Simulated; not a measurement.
## The g tensor of MnH2O2 (Pyrochroite), calculated

Wanted: g, the zero-field splitting and the hyperfine couplings of MnH2O2 (Pyrochroite).

Method: DFT, PBE+U, plane-wave PAW, PAW set soft_2, collinear spin, scalar-relativistic.

### 1. Set-up

The structure is trigonal, space group P-3m1 (No. 164). Conventional cell: a = 3.250 Å, b = 3.250 Å, c = 4.480 Å, α = 90.00°, β = 90.00°, γ = 120.00°. Nearest to Mn lie 6 O at 2.13 Å. Nearest to O lie 1 H at 0.99 Å and 3 Mn at 2.13 Å. Nearest to H lie 1 O at 0.99 Å. Farther neighbours and most contacts between anions are not listed.

The structure is an entry of the Crystallography Open Database.

The primitive cell that is run holds one Mn ion, whose images are parallel to it.

### 2. Spin density and spin-orbit coupling

One collinear run gives the spin density, also at the nuclei; a second pass then couples the two spin channels by spin-orbit coupling for several directions of the moment, which gives orbital moments and direction energies. U = 4 eV on Mn is meant to offset the tendency of semilocal functionals to spread the spin.

The input, input.yaml:

```yaml
crystal:
  lattice:
    - [3.25, 0.0, 0.0]
    - [-1.625, 2.8145825623, 0.0]
    - [0.0, 0.0, 4.48]
  atoms:
    - { symbol: Mn, position: [0.0, 0.0, 0.0], spin: 5.0 }
    - { symbol: O, position: [0.6666666667, 0.3333333333, 0.774] }
    - { symbol: O, position: [0.3333333333, 0.6666666667, 0.226] }
    - { symbol: H, position: [0.6666666667, 0.3333333333, 0.554] }
    - { symbol: H, position: [0.3333333333, 0.6666666667, 0.446] }
magnetization:
  spin_polarized: true
kpoints:
  mp_grid: { grid: [6, 6, 4] }
scf:
  lower_state_search: "off"
  occupations: { method: fermi_dirac, width: 0.01 }
hamiltonian:
  xc: pbe
  hubbard: [{ species: Mn, l: d, u_eff: 4 }]
output:
  efg:
    contact_densities: true
    quadrupole_moments_barn: { Mn: 0.33, O: -0.02558, H: 0.00285783 }
  forces: true
  eigenstates:
    nscf_kmesh: { grid: [6, 6, 4] }
    top_band: c30
    magnetocrystalline_anisotropy:
      directions:
# [... lines on directions and stored grids left out ...]
```

Run with:

```bash
$ dft run input.yaml --threads 2 --pin off --max-ram 5120MiB --backend cpu --events-out ev --progress --plain --runs-dir out
```

Numbers of over 12 decimals in the logs are rounded to 6 here.

The program printed:

```text
[...]
Engine: dft, x86_64-unknown-linux-gnu
Pseudopotentials: kind: paw
Pseudopotential: Mn, paw, valence charge 15, recommended cutoff 420 eV (normal), Mn.paw
Pseudopotential: O, paw, valence charge 6, recommended cutoff 420 eV (normal), O.paw
Pseudopotential: H, paw, valence charge 1, recommended cutoff 420 eV (normal), H.paw
Functional definition: PBE
  parameter kappa = 0.804
  parameter beta = 0.066725
  exchange = pbe_x(kappa = kappa, mu = beta*pi^2/3)
  correlation = pbe_c(beta = beta)
Crystal: 5 atoms, lattice volume = 40.980 Å³
Basis set: ecut = 420 eV, 795 PW (Γ), exchange–correlation on 48×48×60 points (8 copies of the dense FFT grid, shifted against one another)
Bands: 22, of which v1, the nominal top of the filled ones, is band 15 counted from 1 (14 counted from 0)
Symmetry: 12 space group operations
Space group: P-3m1 (ITA 164), of the structure as read, at distance tolerance 3.4e-5 Å
Magnetic group: BNS 164.85 (UNI 1315), of the structure as read, at distance tolerance 3.4e-5 Å
k-points: 24 of 144
Non-local potential: Mn, projectors of the file, l = 0: 3, l = 1: 2, l = 2: 3, l = 3: 1
Non-local potential: O, projectors of the file, l = 0: 2, l = 1: 2, l = 2: 1
Non-local potential: H, projectors of the file, l = 0: 2, l = 1: 1
PAW form: soft (Blöchl's): semilocal exchange-correlation on the pseudo side does not see the compensation charge
PAW one-centre angular grid: Mn, 590 points (default); XC on 64 Gauss nodes
PAW one-centre angular grid: O, 110 points (default); XC on 64 Gauss nodes
PAW one-centre angular grid: H, 110 points (default); XC on 64 Gauss nodes
Initial density: superposition of atomic densities (chi_scale 0.1, normalization cell, long waves kept (reshape's long-wave potential 0.10 eV rms))
Starting moments: Σ|m| = 5 μB on 1 of 5 sites
Initial wavefunctions: pseudopotential atomic-orbital guess
Functional: x = pbe(κ = 0.804, μ = 0.219515), c = pbe(β = 0.066725)
SCF iter   1: F=—  HF=-5070.255270 eV  |F-HF|=—  |Δ(HF+E_count)|=         —  Δρ=1.12e-1 (↑1.12e-1 ↓9.65e-2)  dr2=1.76e1  dr2_m=2.41e-1  M=5.000 μB ∫|m|=5.000 μB  β_m=0.30  ethr=3.10e-3  ⟨swp⟩=5.0  Hψ=4322  notcnv=0
preconditioner: auto → none  [insulator: Δε(μ)=0.500 eV  Ē_g=14.843 eV  σ=0.010 eV  W_gap=1.00  n_scr=8 (ndim 8)  ℏωp=26.6 eV  f_vac=0.000  D(μ)=0.00/eV (n_scr^D=0)  ε∞_Penn≈4.2]
SCF iter   2: F=—  HF=-5065.437773 eV  |F-HF|=—  |Δ(HF+E_count)|=    4.82e0  Δρ=3.05e-2 (↑3.05e-2 ↓2.80e-2)  dr2=1.13e0  dr2_m=1.13e-2  M=5.000 μB ∫|m|=5.000 μB  β_m=0.30  ethr=3.10e-3  ⟨swp⟩=3.7  Hψ=2793  notcnv=0  defer=84
Mixer restart at iter 2: flushing history
spin-set hold released at iteration 2 (the charge has settled, or the pull on large starting moments outlasts its swing): the magnetisation degrees of freedom join the quasi-Newton model from the next iteration; the mixer history was flushed
SCF iter   3: F=—  HF=-5065.210656 eV  |F-HF|=—  |Δ(HF+E_count)|=   2.27e-1  Δρ=1.78e-2 (↑1.74e-2 ↓1.78e-2)  dr2=2.38e-1  dr2_m=3.39e-3  M=5.000 μB ∫|m|=5.000 μB  β_m=0.40  ethr=3.10e-3  ⟨swp⟩=2.2  Hψ=1730  notcnv=0  defer=84
SCF iter   4: F=—  HF=-5065.193853 eV  |F-HF|=—  |Δ(HF+E_count)|=   1.68e-2  Δρ=8.09e-3 (↑7.55e-3 ↓8.09e-3)  dr2=4.00e-2  dr2_m=8.81e-4  M=5.000 μB ∫|m|=5.000 μB  β_m=0.49  ethr=8.19e-4  ⟨swp⟩=2.3  Hψ=1503  notcnv=0  defer=84
SCF iter   5: F=—  HF=-5065.202335 eV  |F-HF|=—  |Δ(HF+E_count)|=   8.48e-3  Δρ=1.71e-3 (↑1.54e-3 ↓1.71e-3)  dr2=1.75e-3  dr2_m=1.10e-4  M=5.000 μB ∫|m|=5.000 μB  β_m=0.49  ethr=1.38e-4  ⟨swp⟩=2.7  Hψ=1751  notcnv=0  defer=84
SCF iter   6: F=—  HF=-5065.202963 eV  |F-HF|=—  |Δ(HF+E_count)|=   6.27e-4  Δρ=7.52e-4 (↑7.52e-4 ↓6.40e-4)  dr2=3.65e-4  dr2_m=3.30e-5  M=5.000 μB ∫|m|=5.000 μB  β_m=0.64  ethr=6.05e-6  ⟨swp⟩=2.8  Hψ=2082  notcnv=0  defer=84
SCF iter   7: F=—  HF=-5065.203247 eV  |F-HF|=—  |Δ(HF+E_count)|=   2.84e-4  Δρ=2.03e-4 (↑2.03e-4 ↓1.80e-4)  dr2=2.65e-5  dr2_m=2.31e-6  M=5.000 μB ∫|m|=5.000 μB  β_m=0.63  ethr=1.26e-6  ⟨swp⟩=2.4  Hψ=1605  notcnv=0  defer=84
SCF iter   8: F=—  HF=-5065.203270 eV  |F-HF|=—  |Δ(HF+E_count)|=   2.32e-5  Δρ=2.88e-5 (↑2.19e-5 ↓2.88e-5)  dr2=2.70e-7  dr2_m=1.22e-7  M=5.000 μB ∫|m|=5.000 μB  β_m=0.65  ethr=9.13e-8  ⟨swp⟩=2.0  Hψ=1520  notcnv=0  defer=84
iter 9 met the thresholds in force, and the SCF goes on: an eigenvalue changes by 0.065 meV, over its tolerance of 0.057 meV (output.eigenvalues, Limitations)
SCF iter   9: F=-5065.203271 eV  HF=-5065.203271 eV  |F-HF|=1.53e-8  |Δ(HF+E_count)|=   4.04e-7  Δρ=7.77e-6 (↑7.77e-6 ↓7.70e-6)  dr2=3.02e-9  dr2_m=2.02e-8  M=5.000 μB ∫|m|=5.000 μB  β_m=0.83  ethr=3.45e-10  ⟨swp⟩=13.1  Hψ=7312  notcnv=0
SCF iter  10: F=-5065.203271 eV  HF=-5065.203271 eV  |F-HF|=2.76e-10  |Δ(HF+E_count)|=   1.98e-8  Δρ=1.70e-6 (↑1.15e-6 ↓1.70e-6)  dr2=1.66e-10  dr2_m=7.37e-10  M=5.000 μB ∫|m|=5.000 μB  ethr=1.04e-11  ⟨swp⟩=4.8  Hψ=5058  notcnv=0
SCF 1 converged in 10 iterations: F = -5065.203271 eV  dr2 = 1.66e-10
  greatest PAW one-centre occupation: 1.004 electrons in one spin orbital (limit 2), on the Mn atom at site 0 (counted from 0), in its partial waves of l = 1
NSCF: frozen V_eff on 24 k-points
Magnetocrystalline anisotropy: 0 of 24 k-points coupled
Magnetocrystalline anisotropy: 24 of 24 k-points coupled
SCF converged after 10 iterations
an eigenvalue changed by more than its tolerance at an iteration that met the thresholds in force, so the SCF went on 1 time: the last check found none over its tolerance
Magnetization: 5.0000 μB (17.0000 up, 12.0000 down)
Absolute magnetization: 5.0000 μB (∫|ρ↑−ρ↓|, with the PAW one-centre terms)
Spin contamination: 0.0048 ħ² per cell (⟨S²⟩ above its minimum at these occupations)
Per-site moments (μB) at R_I (Å): [(4.197600, 0.879501), (0.035065, 0.406560), (0.035065, 0.406560), (0.00441088, 0.406560), (0.00441088, 0.406560)]
Free energy (F): -5065.203271 eV
Harris-Foulkes:  -5065.203271 eV  (|F-HF|=2.76e-10)
Internal energy: -5065.203271 eV  (E = F + TS)
E sigma→0 (E₀):  -5065.203271 eV
Fermi energy:    8.667639 eV
[...]
--- Forces (eV/Å), atoms counted from 1 ---
  atom   1  Mn    -0.00000000     0.00000000     0.00000000
  atom   2  O      0.00000000     0.00000000    -1.68638120
  atom   3  O     -0.00000000    -0.00000000     1.68638120
  atom   4  H      0.00000000     0.00000000     0.57843205
  atom   5  H      0.00000000    -0.00000000    -0.57843205
  max |Σ_I F_I| component: 5.26e-31 eV/Å
--- PAW observables at the nuclei: V_zz in 10²¹ V/m², potentials from the cell's mean, atoms counted from 1 ---
  atom   1  Mn V_zz =    +3.162991   η = 0.0000   by run symmetry: allowed   C_q = +25.2387 MHz
            electrostatic potential = -3027.897143 V   contact ρ = 87778.656997 e/Å³   contact ρ_s (e/Å³): all electrons -4.182002, valence +5.548834
  atom   2  O  V_zz =   +12.052726   η = 0.0000   by run symmetry: allowed   C_q = -7.4549 MHz
            electrostatic potential = -621.662551 V   contact ρ = 2155.879139 e/Å³   contact ρ_s (e/Å³): all electrons +1.546575, valence +1.620360
  atom   3  O  V_zz =   +12.052726   η = 0.0000   by run symmetry: allowed   C_q = -7.4549 MHz
            electrostatic potential = -621.662551 V   contact ρ = 2155.879139 e/Å³   contact ρ_s (e/Å³): all electrons +1.546575, valence +1.620360
  atom   4  H  V_zz =    +3.746191   η = 0.0000   by run symmetry: allowed   C_q = +0.2589 MHz
            electrostatic potential = -39.410669 V   contact ρ = 2.982820 e/Å³   contact ρ_s (e/Å³): all electrons +0.035894, valence +0.035646
  atom   5  H  V_zz =    +3.746191   η = 0.0000   by run symmetry: allowed   C_q = +0.2589 MHz
            electrostatic potential = -39.410669 V   contact ρ = 2.982820 e/Å³   contact ρ_s (e/Å³): all electrons +0.035894, valence +0.035646
--- Band table (eV; the first three rows and the last of 48) ---
[...]
Occupation matrices written to <dir>
```

Wall time 63 s (2 threads of AMD EPYC 7R43, shared host); peak memory 0.39 GiB; 1.9 min of CPU time.

The cell carries 5.00 μB, S = 5/2 on each ion. Mn (atom 1) has 6 O at 2.13 Å round it and 4.20 μB in its sphere.

From the anisotropy table, summed over the spheres:

```tsv
direction	energy (meV)	orbital moment (μB)	on atom 1 (μB)
[1 0 0]	0.0000	-0.0005	-0.0004
[0 1 0]	0.0000	-0.0005	-0.0004
[0 0 1]	0.0022	0.0000	0.0000
[1 1 0]	0.0000	-0.0005	-0.0004
[1 0 1]	0.0012	-0.0002	-0.0002
[0 1 1]	0.0013	-0.0002	-0.0002
[1 1 1]	0.0008	-0.0003	-0.0003
```

With g(n) = 2.0023 + L(n)/S, L and S summed over the cell's ions (S = 5/2), fitted to a symmetric tensor and averaged over the point group, the principal values are:

```tsv
g	axis x	axis y	axis z
2.0021	1.00	0.00	0.00
2.0021	0.00	1.00	0.00
2.0023	0.00	0.00	1.00
```

The direction energies per ion, fitted to a tensor and divided by S(S − 1/2), give D = +107 MHz.

Contact couplings, A_iso = (4μ₀/3h) μB g_N μN ρ_s(0)/2S, with the ion's S:

```tsv
atom	nucleus	atoms with this value	A_iso (MHz)
1	⁵⁵Mn	1	-136.8
2	¹⁷O	2	-27.8
4	¹H	2	4.7
```

The ion's own value rests on core polarisation and comes out too small in this program at this level.

### 3. Levels and settings side by side

No level is known beforehand to be right for these quantities, so the functional, U and numerical settings are varied. All functionals run on PAW datasets made for PBE.

Times are on 2 threads of AMD EPYC 7R43, shared host.

```tsv
run	mesh	time	moment (μB)	g₁	g₂	g₃	D (MHz)	A_iso ⁵⁵Mn (MHz)	A_iso ¹⁷O (MHz)
PBE+U Mn 4 eV	6×6×4	63 s	5.00	2.0021	2.0021	2.0023	107	-136.8	-27.8
PBE	6×6×4	57 s	5.00	2.0024	2.0024	2.0027	-1519	-132.2	-35.1
PBE+U Mn 6 eV	6×6×4	56 s	5.00	2.0020	2.0020	2.0022	423	-137.9	-24.8
r2SCAN	6×6×4	30 s	5.00	2.0020	2.0020	2.0023	-337	-122.6	-35.3
PBE+U Mn 4 eV, 50 % more empty bands	6×6×4	53 s	5.00	2.0021	2.0022	2.0023	158	-136.8	-27.8
```

### 4. What came out

- spin: S = 5/2 on Mn (as for Mn²⁺ high-spin d⁵), 6 O at 2.13 Å
- g: ⊥ 2.0021, ∥ 2.0023
- D: +107 MHz
- A_iso on Mn, atom 1: -136.8 MHz (⁵⁵Mn)
- A_iso on O, atom 2: -27.8 MHz (¹⁷O)
- A_iso on H, atom 4: 4.7 MHz (¹H)

What this shows: As a paramagnet of local spins, MnH2O2 (Pyrochroite) has S = 5/2 on each ion and g = ⊥ 2.0021, ∥ 2.0023, with D = +107 MHz (PBE+U Mn 4 eV); the run puts the contact coupling on Mn at -137 MHz. The shift from the free-electron value is small, as for a half-filled shell without orbital momentum. The mean g shift is +0.000 at U = 0 eV, -0.000 at U = 4 eV and -0.000 at U = 6 eV. The run with 50 % more empty bands moves g by less than 0.0001. Over the levels the principal g values move by up to 0.0006. Over the levels whose D holds up it spans -0.0507 cm⁻¹ (-1.52 GHz) to +423 MHz. Forces of up to 1.7 eV/Å remain on the given positions, so the site's shape, and with it g and the couplings, may be off. Orbital moments are counted in the atomic spheres alone. The contact coupling of a d ion comes from core polarisation, which the runs underestimate, at times by more than half, by the functional and perhaps by the program's treatment of the core; the orbital part of the hyperfine coupling isn't included. The parallel pattern is a device, not a claim about the crystal's order. In it the couplings also hold the fields sent by neighbouring ions, which cancel in part in other patterns, so they aren't those of a dilute ion. In a concentrated magnet the direction energies also hold anisotropic exchange, and the dipolar anisotropy, which can be as large as this, is left out, so the crystal's easy axis can differ.

[Logs are printed without paths, hosts, clocks, repeated set-up lines and the standing remarks that a program may print on its own settings, such as how far it seeks lower states.]

[Hosts, paths, dates, database ids (printed as entryN), source tags and the programs' standing remarks are cut or masked in the printed files.]

[A later check with an all-electron program, on Mn²⁺ in one crystal, gave about the same coupling, so for Mn the shortfall against experiment is probably not the program's treatment of the core; other ions were not checked so.]
